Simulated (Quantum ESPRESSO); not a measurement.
# Angle-resolved view of monolayer H-MoSe2, part 10 of 11

Aim: the bands that angle-resolved photoemission would see on monolayer H-MoSe2, and the vacuum level.

From the literature, measured:
- Band energy, valence band maximum at K minus that at Gamma: 0.44 eV (micro-ARPES; exfoliated monolayer, graphene cap, graphite support; 110 K; Monolayer on graphite with graphene cap; analyzer energy resolution about 50 meV). “Determination of band offsets, hybridization, and exciton binding in 2D semiconductor heterostructures”, 2017, pmc:5298850.
- Spin–orbit splitting, valence band splitting at K: 180 meV (ARPES (earlier work); monolayer MoSe2; rounded literature value quoted for comparison). Quoted in “Electronic Structure, Surface Doping, and Optical Response in Epitaxial WSe2 Thin Films”, 2016, arxiv:1603.06308.
- Spin–orbit splitting, A-B splitting at K, earlier experiment: 180 meV (angle-resolved photoemission and absorption; quoted from earlier work; literature value quoted for comparison, from another sample; combines photoemission and absorption). Quoted in “Anomalous valley polarization in monolayer MoSe2”, 2015, arxiv:1503.08631.

Quantum ESPRESSO 7.5; DFT, PBE, plane waves, ultrasoft GBRV pseudopotentials, scalar-relativistic (the session's first sound run).

So far. Step 2 (The crystal that the slab is cut from: self-consistent …): At this level the gap is 0.88 eV on the k-mesh of the self-consistent run, which can miss the band edges. Step 11 (With spin–orbit coupling): The path shows a direct gap of 1.43 eV (valence top at K, conduction bottom at K).

## (13) Maps in the surface zone

The bands are solved at chosen points on the fixed potential, and their plane-wave coefficients give each state's share by layer.

Contents of bands.in:

```
&control
  calculation = 'bands'
  prefix = 'pes'
  outdir = './tmp'
  pseudo_dir = './pp'
  verbosity = 'high'
/
&system
  ibrav = 0
  nat = 3
  ntyp = 2
  ecutwfc = 40.0
  ecutrho = 200.0
  occupations = 'smearing'
  nbnd = 21
  smearing = 'fd'
  degauss = 0.00147
/
&electrons
  conv_thr = 3e-09
  mixing_beta = 0.3
  electron_maxstep = 120
  mixing_mode = 'local-TF'
  diago_full_acc = .true.
/
ATOMIC_SPECIES
Se 78.9710 se_pbe_v1.uspp.F.UPF
Mo 95.9500 mo_pbe_v1.uspp.F.UPF
CELL_PARAMETERS angstrom
 3.287999720 0.000000000 0.000000000
 -1.643999860 2.847489960 0.000000000
 0.000000000 0.000000000 18.224997760
ATOMIC_POSITIONS crystal
Se 0.666666670 0.333333330 0.591757540
Mo 0.333333330 0.666666670 0.500000000
Se 0.666666670 0.333333330 0.408242460
K_POINTS crystal
81
 0.28412370 -0.26202860 0.00000000 1
 0.37360820 -0.30677090 0.00000000 1
 0.46309280 -0.35151320 0.00000000 1
 -0.44742270 -0.39625540 0.00000000 1
 -0.35793820 -0.44099770 0.00000000 1
 -0.26845360 -0.48574000 0.00000000 1
 ! [... 73 more points ...]
 -0.08948450 0.04474230 0.00000000 1
 0.00000000 0.00000000 0.00000000 1
```

Command:

```console
$ OMP_NUM_THREADS=1 mpirun -n 8 pw.x -nk 8 -in bands.in > bands.out
```

Log:

```text
[banner, memory and clock lines left out]
Program PWSCF v.7.5 starts

          URL

     Atomic positions and unit cell read from directory:
     ./tmp/pes.save/

     Message from routine setup:
     using ibrav=0 with symmetry is DISCOURAGED, use correct ibrav instead

     G-vector sticks info

     bravais-lattice index     =            0
     lattice parameter (alat)  =       6.2134  a.u.
     unit-cell volume          =    1151.4844 (a.u.)^3
     number of atoms/cell      =            3
     number of atomic types    =            2
     number of electrons       =        26.00
     number of Kohn-Sham states=           21
     kinetic-energy cutoff     =      40.0000  Ry
     charge density cutoff     =     200.0000  Ry
     Exchange-correlation= SLA  PW   PBE  PBE
                           (   1   4   3   4   0   0   0)

     celldm(1)=   6.213419  celldm(2)=   0.000000  celldm(3)=   0.000000
     celldm(4)=   0.000000  celldm(5)=   0.000000  celldm(6)=   0.000000

     crystal axes: (cart. coord. in units of alat)
               a(1) = (   1.000000   0.000000   0.000000 )
               a(2) = (  -0.500000   0.866025   0.000000 )
               a(3) = (   0.000000   0.000000   5.542883 )

     reciprocal axes: (cart. coord. in units 2 pi/alat)
               b(1) = (  1.000000  0.577351 -0.000000 )
               b(2) = (  0.000000  1.154701  0.000000 )
               b(3) = (  0.000000 -0.000000  0.180412 )

     PseudoPot. # 1 for Se read from file:
     ./pp/se_pbe_v1.uspp.F.UPF
     Pseudo is Ultrasoft + core correction, Zval =  6.0
     Generated by new atomic code, or converted to UPF format
     Using radial grid of  877 points,  6 beta functions with:
                l(1) =   0
                l(2) =   0
                l(3) =   1
                l(4) =   1
                l(5) =   2
                l(6) =   2
     Q(r) pseudized with  8 coefficients,  rinner =    1.300   1.300   1.300
                                                       1.300   1.300

     PseudoPot. # 2 for Mo read from file:
     ./pp/mo_pbe_v1.uspp.F.UPF
     Pseudo is Ultrasoft + core correction, Zval = 14.0
     Generated by new atomic code, or converted to UPF format
     Using radial grid of  889 points,  6 beta functions with:
                l(1) =   0
                l(2) =   0
                l(3) =   1
                l(4) =   1
                l(5) =   2
                l(6) =   2
     Q(r) pseudized with  6 coefficients,  rinner =    1.000   1.000   1.000
                                                       1.000   1.000

     atomic species   valence    mass     pseudopotential
     Se                6.00    78.97100     Se( 1.00)
     Mo               14.00    95.95000     Mo( 1.00)

     12 Sym. Ops. (no inversion) found

                                    s                        frac. trans.

      isym =  1     identity

 cryst.   s( 1) = (     1          0          0      )
                  (     0          1          0      )
                  (     0          0          1      )

 cart.    s( 1) = (  1.0000000 -0.0000000  0.0000000 )
                  (  0.0000000  1.0000000  0.0000000 )
                  (  0.0000000  0.0000000  1.0000000 )

      isym =  2     180 deg rotation - cart. axis [0,1,0]

 cryst.   s( 2) = (    -1          0          0      )
                  (     1          1          0      )
                  (     0          0         -1      )

 cart.    s( 2) = ( -1.0000000 -0.0000000  0.0000000 )
                  (  0.0000000  1.0000000  0.0000000 )
                  (  0.0000000  0.0000000 -1.0000000 )

      isym =  3     120 deg rotation - cryst. axis [0,0,1]

 cryst.   s( 3) = (     0          1          0      )
                  (    -1         -1          0      )
                  (     0          0          1      )

 cart.    s( 3) = ( -0.5000000 -0.8660258  0.0000000 )
                  (  0.8660250 -0.5000000  0.0000000 )
                  (  0.0000000  0.0000000  1.0000000 )

      isym =  4     120 deg rotation - cryst. axis [0,0,-1]

 cryst.   s( 4) = (    -1         -1          0      )
                  (     1          0          0      )
                  (     0          0          1      )

 cart.    s( 4) = ( -0.5000000  0.8660258  0.0000000 )
                  ( -0.8660250 -0.5000000  0.0000000 )
                  (  0.0000000  0.0000000  1.0000000 )

      isym =  5     180 deg rotation - cryst. axis [1,-1,0]

 cryst.   s( 5) = (     0         -1          0      )
[...]
cart.    s( 5) = (  0.5000000 -0.8660258  0.0000000 )
[...]
isym =  6     180 deg rotation - cryst. axis [2,1,0]

 cryst.   s( 6) = (     1          1          0      )
[...]
cart.    s( 6) = (  0.5000000  0.8660258  0.0000000 )
[...]
isym =  7     inv. 180 deg rotation - cart. axis [0,0,1]

 cryst.   s( 7) = (     1          0          0      )
[...]
cart.    s( 7) = (  1.0000000 -0.0000000  0.0000000 )
[...]
isym =  8     inv. 180 deg rotation - cart. axis [1,0,0]

 cryst.   s( 8) = (    -1          0          0      )
[...]
cart.    s( 8) = ( -1.0000000 -0.0000000  0.0000000 )
[...]
isym =  9     inv.  60 deg rotation - cryst. axis [0,0,1]

 cryst.   s( 9) = (    -1         -1          0      )
[...]
cart.    s( 9) = ( -0.5000000  0.8660258  0.0000000 )
[...]
isym = 10     inv.  60 deg rotation - cryst. axis [0,0,-1]

 cryst.   s(10) = (     0          1          0      )
[...]
cart.    s(10) = ( -0.5000000 -0.8660258  0.0000000 )
[...]
isym = 11     inv. 180 deg rotation - cryst. axis [0,1,0]

 cryst.   s(11) = (     1          1          0      )
                  (     0         -1          0      )
                  (     0          0          1      )

 cart.    s(11) = (  0.5000000  0.8660258  0.0000000 )
                  (  0.8660250 -0.5000000  0.0000000 )
                  (  0.0000000  0.0000000  1.0000000 )

      isym = 12     inv. 180 deg rotation - cryst. axis [1,1,0]

 cryst.   s(12) = (     0         -1          0      )
                  (    -1          0          0      )
                  (     0          0          1      )

 cart.    s(12) = (  0.5000000 -0.8660258  0.0000000 )
                  ( -0.8660250 -0.5000000  0.0000000 )
                  (  0.0000000  0.0000000  1.0000000 )

   Cartesian axes

     site n.     atom                  positions (alat units)
         1        Se     tau(   1) = (   0.5000000   0.2886750   3.2800428  )
[...]
-60.6023 -34.7902 -34.7337 -34.6402 -12.7311 -12.3270  -4.7480  -3.9144
    -3.6121  -2.4516  -1.3703  -1.1587  -0.5229   2.0336   2.3624   3.1706
     4.1546   6.5783   7.0035   7.4203   7.5292

          k = 0.4631-0.1385 0.0000 (  4927 PWs)   bands (ev):

   -60.5982 -34.8228 -34.7243 -34.6615 -12.3684 -12.1327  -5.0847  -4.3809
    -3.5448  -2.7051  -1.5297  -1.4817  -0.2612   2.1343   2.5059   3.3819
     4.1528   6.4988   7.5701   7.7413   8.3380

          k =-0.4474-0.7159 0.0000 (  4930 PWs)   bands (ev):

   -60.5959 -34.8308 -34.7190 -34.6844 -12.1474 -12.0109  -5.1510  -4.6564
    -3.5266  -2.7767  -1.9533  -1.7012  -0.0596   2.1284   2.7943   3.3356
     4.2077   6.0833   8.4281   8.4826   9.1032

          k =-0.3579-0.7159 0.0000 (  4921 PWs)   bands (ev):

   -60.5954 -34.8183 -34.7180 -34.7029 -12.1136 -11.9860  -4.9397  -4.6819
    -3.4697  -2.8365  -2.4625  -1.7141  -0.0231   2.0521   2.9115   3.0660
     4.3760   6.3387   8.3204   8.5134   8.8567

          k =-0.2685-0.7159 0.0000 (  4918 PWs)   bands (ev):

   -60.5965 -34.8040 -34.7204 -34.7036 -12.2220 -12.0416  -4.7462  -4.5046
    -3.3109  -2.9440  -2.7006  -1.5292  -0.1527   2.0813   2.7412   2.8864
     4.4105   6.9803   7.8532   8.1494   8.4327

          k =-0.1790 0.4388 0.0000 (  4926 PWs)   bands (ev):

   -60.5982 -34.8052 -34.7244 -34.6793 -12.3805 -12.1318  -4.8157  -4.2929
    -3.4232  -2.9066  -2.1273  -1.3855  -0.2677   2.0819   2.5541   2.9907
     4.2786   6.9677   7.6098   7.7463   8.3367

          k =-0.0895 0.4388 0.0000 (  4925 PWs)   bands (ev):

   -60.5997 -34.8126 -34.7279 -34.6515 -12.5080 -12.2079  -4.9768  -4.2070
    -3.5700  -2.6141  -1.4657  -1.3001  -0.3674   2.0830   2.4289   3.3266
     4.1666   6.7359   7.2518   7.4250   7.9522

          k = 0.0000 0.4388 0.0000 (  4925 PWs)   bands (ev):

[...]
4.2114   6.6212   7.0532   7.2568   7.7549

          k = 0.2841-0.0490 0.0000 (  4913 PWs)   bands (ev):

[...]
3.9777   5.6967   6.1221   6.7217   8.2075

          k = 0.3736-0.0490 0.0000 (  4931 PWs)   bands (ev):

[...]
4.1815   6.4439   6.8524   7.4080   8.1409

          k = 0.4631-0.0490 0.0000 (  4922 PWs)   bands (ev):

[...]
4.2894   7.0708   7.5771   7.6778   8.2568

          k =-0.4474-0.6264 0.0000 (  4894 PWs)   bands (ev):

[...]
4.4586   6.6231   7.9676   8.4866   8.7624

          k =-0.3579-0.6264 0.0000 (  4896 PWs)   bands (ev):

[...]
4.6182   6.5895   7.4210   8.9945   9.6233

          k =-0.2685-0.6264 0.0000 (  4898 PWs)   bands (ev):

[...]
4.5690   6.6239   7.5845   8.7980   9.2190

          k =-0.1790-0.6264 0.0000 (  4923 PWs)   bands (ev):

[...]
4.2958   6.2564   8.4070   8.4173   8.9075

          k =-0.0895-0.6264 0.0000 (  4936 PWs)   bands (ev):

[...]
k = 0.0000 0.5283 0.0000 (  4912 PWs)   bands (ev):

[...]
k = 0.2841 0.0404 0.0000 (  4916 PWs)   bands (ev):

[...]
k = 0.3736 0.0404 0.0000 (  4935 PWs)   bands (ev):

[...]
k = 0.4631 0.0404 0.0000 (  4918 PWs)   bands (ev):

[...]
k =-0.4474-0.5369 0.0000 (  4895 PWs)   bands (ev):

[...]
k =-0.3579-0.5369 0.0000 (  4896 PWs)   bands (ev):

[...]
k =-0.2685-0.5369 0.0000 (  4900 PWs)   bands (ev):

[...]
k =-0.1790-0.5369 0.0000 (  4928 PWs)   bands (ev):

[...]
k =-0.0895-0.5369 0.0000 (  4932 PWs)   bands (ev):

[...]
k = 0.0000-0.5369 0.0000 (  4912 PWs)   bands (ev):

[...]
k = 0.2841 0.1299 0.0000 (  4916 PWs)   bands (ev):

[...]
k = 0.3736 0.1299 0.0000 (  4921 PWs)   bands (ev):

[...]
k = 0.4631 0.1299 0.0000 (  4927 PWs)   bands (ev):

[...]
k =-0.4474-0.4474 0.0000 (  4934 PWs)   bands (ev):

[...]
k =-0.3579-0.4474 0.0000 (  4915 PWs)   bands (ev):

[...]
k =-0.2685-0.4474 0.0000 (  4916 PWs)   bands (ev):

[...]
k = 0.0000-0.4474 0.0000 (  4931 PWs)   bands (ev):

[...]
k = 0.2841 0.2194 0.0000 (  4917 PWs)   bands (ev):

[...]
k = 0.3736 0.2194 0.0000 (  4931 PWs)   bands (ev):

[...]
k = 0.4631 0.2194 0.0000 (  4928 PWs)   bands (ev):

[...]
k = 0.0000-0.3579 0.0000 (  4937 PWs)   bands (ev):

[...]
k = 0.2841 0.3089 0.0000 (  4916 PWs)   bands (ev):

[...]
k = 0.3736 0.3089 0.0000 (  4935 PWs)   bands (ev):

[...]
k = 0.4631 0.3089 0.0000 (  4920 PWs)   bands (ev):

[...]
k = 0.0000-0.2685 0.0000 (  4901 PWs)   bands (ev):

[...]
k = 0.2841 0.3984 0.0000 (  4922 PWs)   bands (ev):

[...]
k = 0.3736 0.3984 0.0000 (  4918 PWs)   bands (ev):

[...]
k = 0.4631 0.3984 0.0000 (  4926 PWs)   bands (ev):

[...]
k = 0.0000-0.1790 0.0000 (  4901 PWs)   bands (ev):

[...]
k = 0.2841 0.4879 0.0000 (  4884 PWs)   bands (ev):

[...]
k = 0.3736 0.4879 0.0000 (  4894 PWs)   bands (ev):

[...]
k = 0.4631 0.4879 0.0000 (  4919 PWs)   bands (ev):

[...]
k =-0.4474-0.0895 0.0000 (  4920 PWs)   bands (ev):

[...]
k =-0.3579-0.0895 0.0000 (  4918 PWs)   bands (ev):

[...]
k =-0.2685-0.0895 0.0000 (  4907 PWs)   bands (ev):

[...]
k =-0.1790-0.0895 0.0000 (  4905 PWs)   bands (ev):

[...]
k =-0.0895-0.0895 0.0000 (  4929 PWs)   bands (ev):

[...]
k = 0.0000-0.0895 0.0000 (  4939 PWs)   bands (ev):

[...]
k = 0.2841 0.5774 0.0000 (  4896 PWs)   bands (ev):

[...]
k = 0.3736 0.5774 0.0000 (  4900 PWs)   bands (ev):

[...]
4.6446   6.7293   7.2214   9.0301   9.6494

          k = 0.4631 0.5774 0.0000 (  4898 PWs)   bands (ev):

[...]
4.4647   6.8806   7.8079   8.3558   8.5802

          k =-0.4474 0.0000 0.0000 (  4928 PWs)   bands (ev):

[...]
4.2930   7.0950   7.5156   7.6658   8.0845

          k =-0.3579-0.0000 0.0000 (  4934 PWs)   bands (ev):

[...]
4.1647   6.2789   6.6915   7.2699   8.3997

          k =-0.2685-0.0000 0.0000 (  4916 PWs)   bands (ev):

   -60.6105 -34.7527 -34.7007 -34.6202 -13.3646 -12.6692  -4.5061  -3.2641
    -2.8407  -2.2718  -1.3858  -0.6740  -0.4736   1.9683   2.4337   2.5326
     3.9290   5.5561   5.9802   6.6006   8.0941

          k =-0.1790-0.0000 0.0000 (  4911 PWs)   bands (ev):

   -60.6160 -34.7655 -34.6447 -34.6017 -13.7322 -12.8719  -4.8631  -2.6503
    -2.3923  -1.5899  -1.5386  -0.6427  -0.2504   2.3671   2.5113   2.8823
     3.5794   5.0192   5.4376   6.0763   7.6110

          k =-0.0895 0.0000 0.0000 (  4937 PWs)   bands (ev):

   -60.6199 -34.7745 -34.6026 -34.5907 -13.9725 -13.0047  -5.1449  -2.1114
    -1.9458  -1.8115  -1.0527  -0.7720  -0.1390   2.8752   2.9759   3.2310
     3.2593   4.6695   5.0977   5.6721   6.8621

          k = 0.0000 0.0000 0.0000 (  4941 PWs)   bands (ev):

   -60.6214 -34.7777 -34.5870 -34.5870 -14.0558 -13.0508  -5.2478  -1.8949
    -1.8949  -1.7015  -0.9006  -0.9006  -0.1195   3.1296   3.1296   3.3642
     3.3642   4.5180   4.9793   5.4548   6.5044

     XML data file, pseudopotentials, collected wavefunctions

                                        0.00s GPU  (     928 calls)
```

It took 38 s on 8 MPI ranks of Arm Neoverse V1, shared host; 5.1 min of CPU time.

A(k, E = -0.30 eV), top over kx and ky. Zero: valence-band maximum; centre [0, 0, 0]; axes [1, 0, 0], [0, 1, 0].

Ten even steps from '0' (0.024 eV⁻¹) to '9' (0.704 eV⁻¹):
```
00184310001348100
00040074147004000
00040065156004000
00173510001537100
00163000000036100
01100000000000110
18910001210001981
21700015751000712
00600027972000600
21700015751000712
18910001210001981
01100000000000110
00163000000036100
00173510001537100
00040065156004000
00040074147004000
00184310001348100
```
Columns: kx (Å⁻¹) from -1.37 to 1.37; rows upwards: ky (Å⁻¹) from -1.37 to 1.37.

A(k, E = -0.80 eV), top over kx and ky. Zero: valence-band maximum; centre [0, 0, 0]; axes [1, 0, 0], [0, 1, 0].

Ten even steps from '0' (0.01 eV⁻¹) to '9' (1.27 eV⁻¹):
```
24000000900000042
42000000600000024
42000000600000024
23000000900000032
39100014141000193
10271344444317201
00004127172140000
00003512121530000
00002661016620000
00003512121530000
00004127172140000
10271344444317201
39100014141000193
23000000900000032
42000000600000024
42000000600000024
24000000900000042
```
Columns: kx (Å⁻¹) from -1.37 to 1.37; rows upwards: ky (Å⁻¹) from -1.37 to 1.37.

Levels are drawn here with a half width of 0.08 eV, so heights of A(k,E) don't compare between steps with other widths.

In the map at -0.30 eV the intensity peaks 0.00 Å⁻¹ from the map's centre (the map runs past the first zone), and 27 % of the points pass 30 % of that peak; the grid step of 0.17 Å⁻¹ is coarse against sharp contours.

(Part 10 of 11 ends here.)

[Logs are printed without paths, hosts, clocks, repeated set-up lines and the standing remarks that a program may print on its own settings, such as how far it seeks lower states.]

[Hosts, paths, dates, database ids (printed as entryN), source tags and the programs' standing remarks are cut or masked in the printed files.]

[Maps of the electrostatic potential energy from the unnamed code leave out the sawtooth potential of an applied field or a dipole correction, so their vacuum need not be flat; work functions include it.]
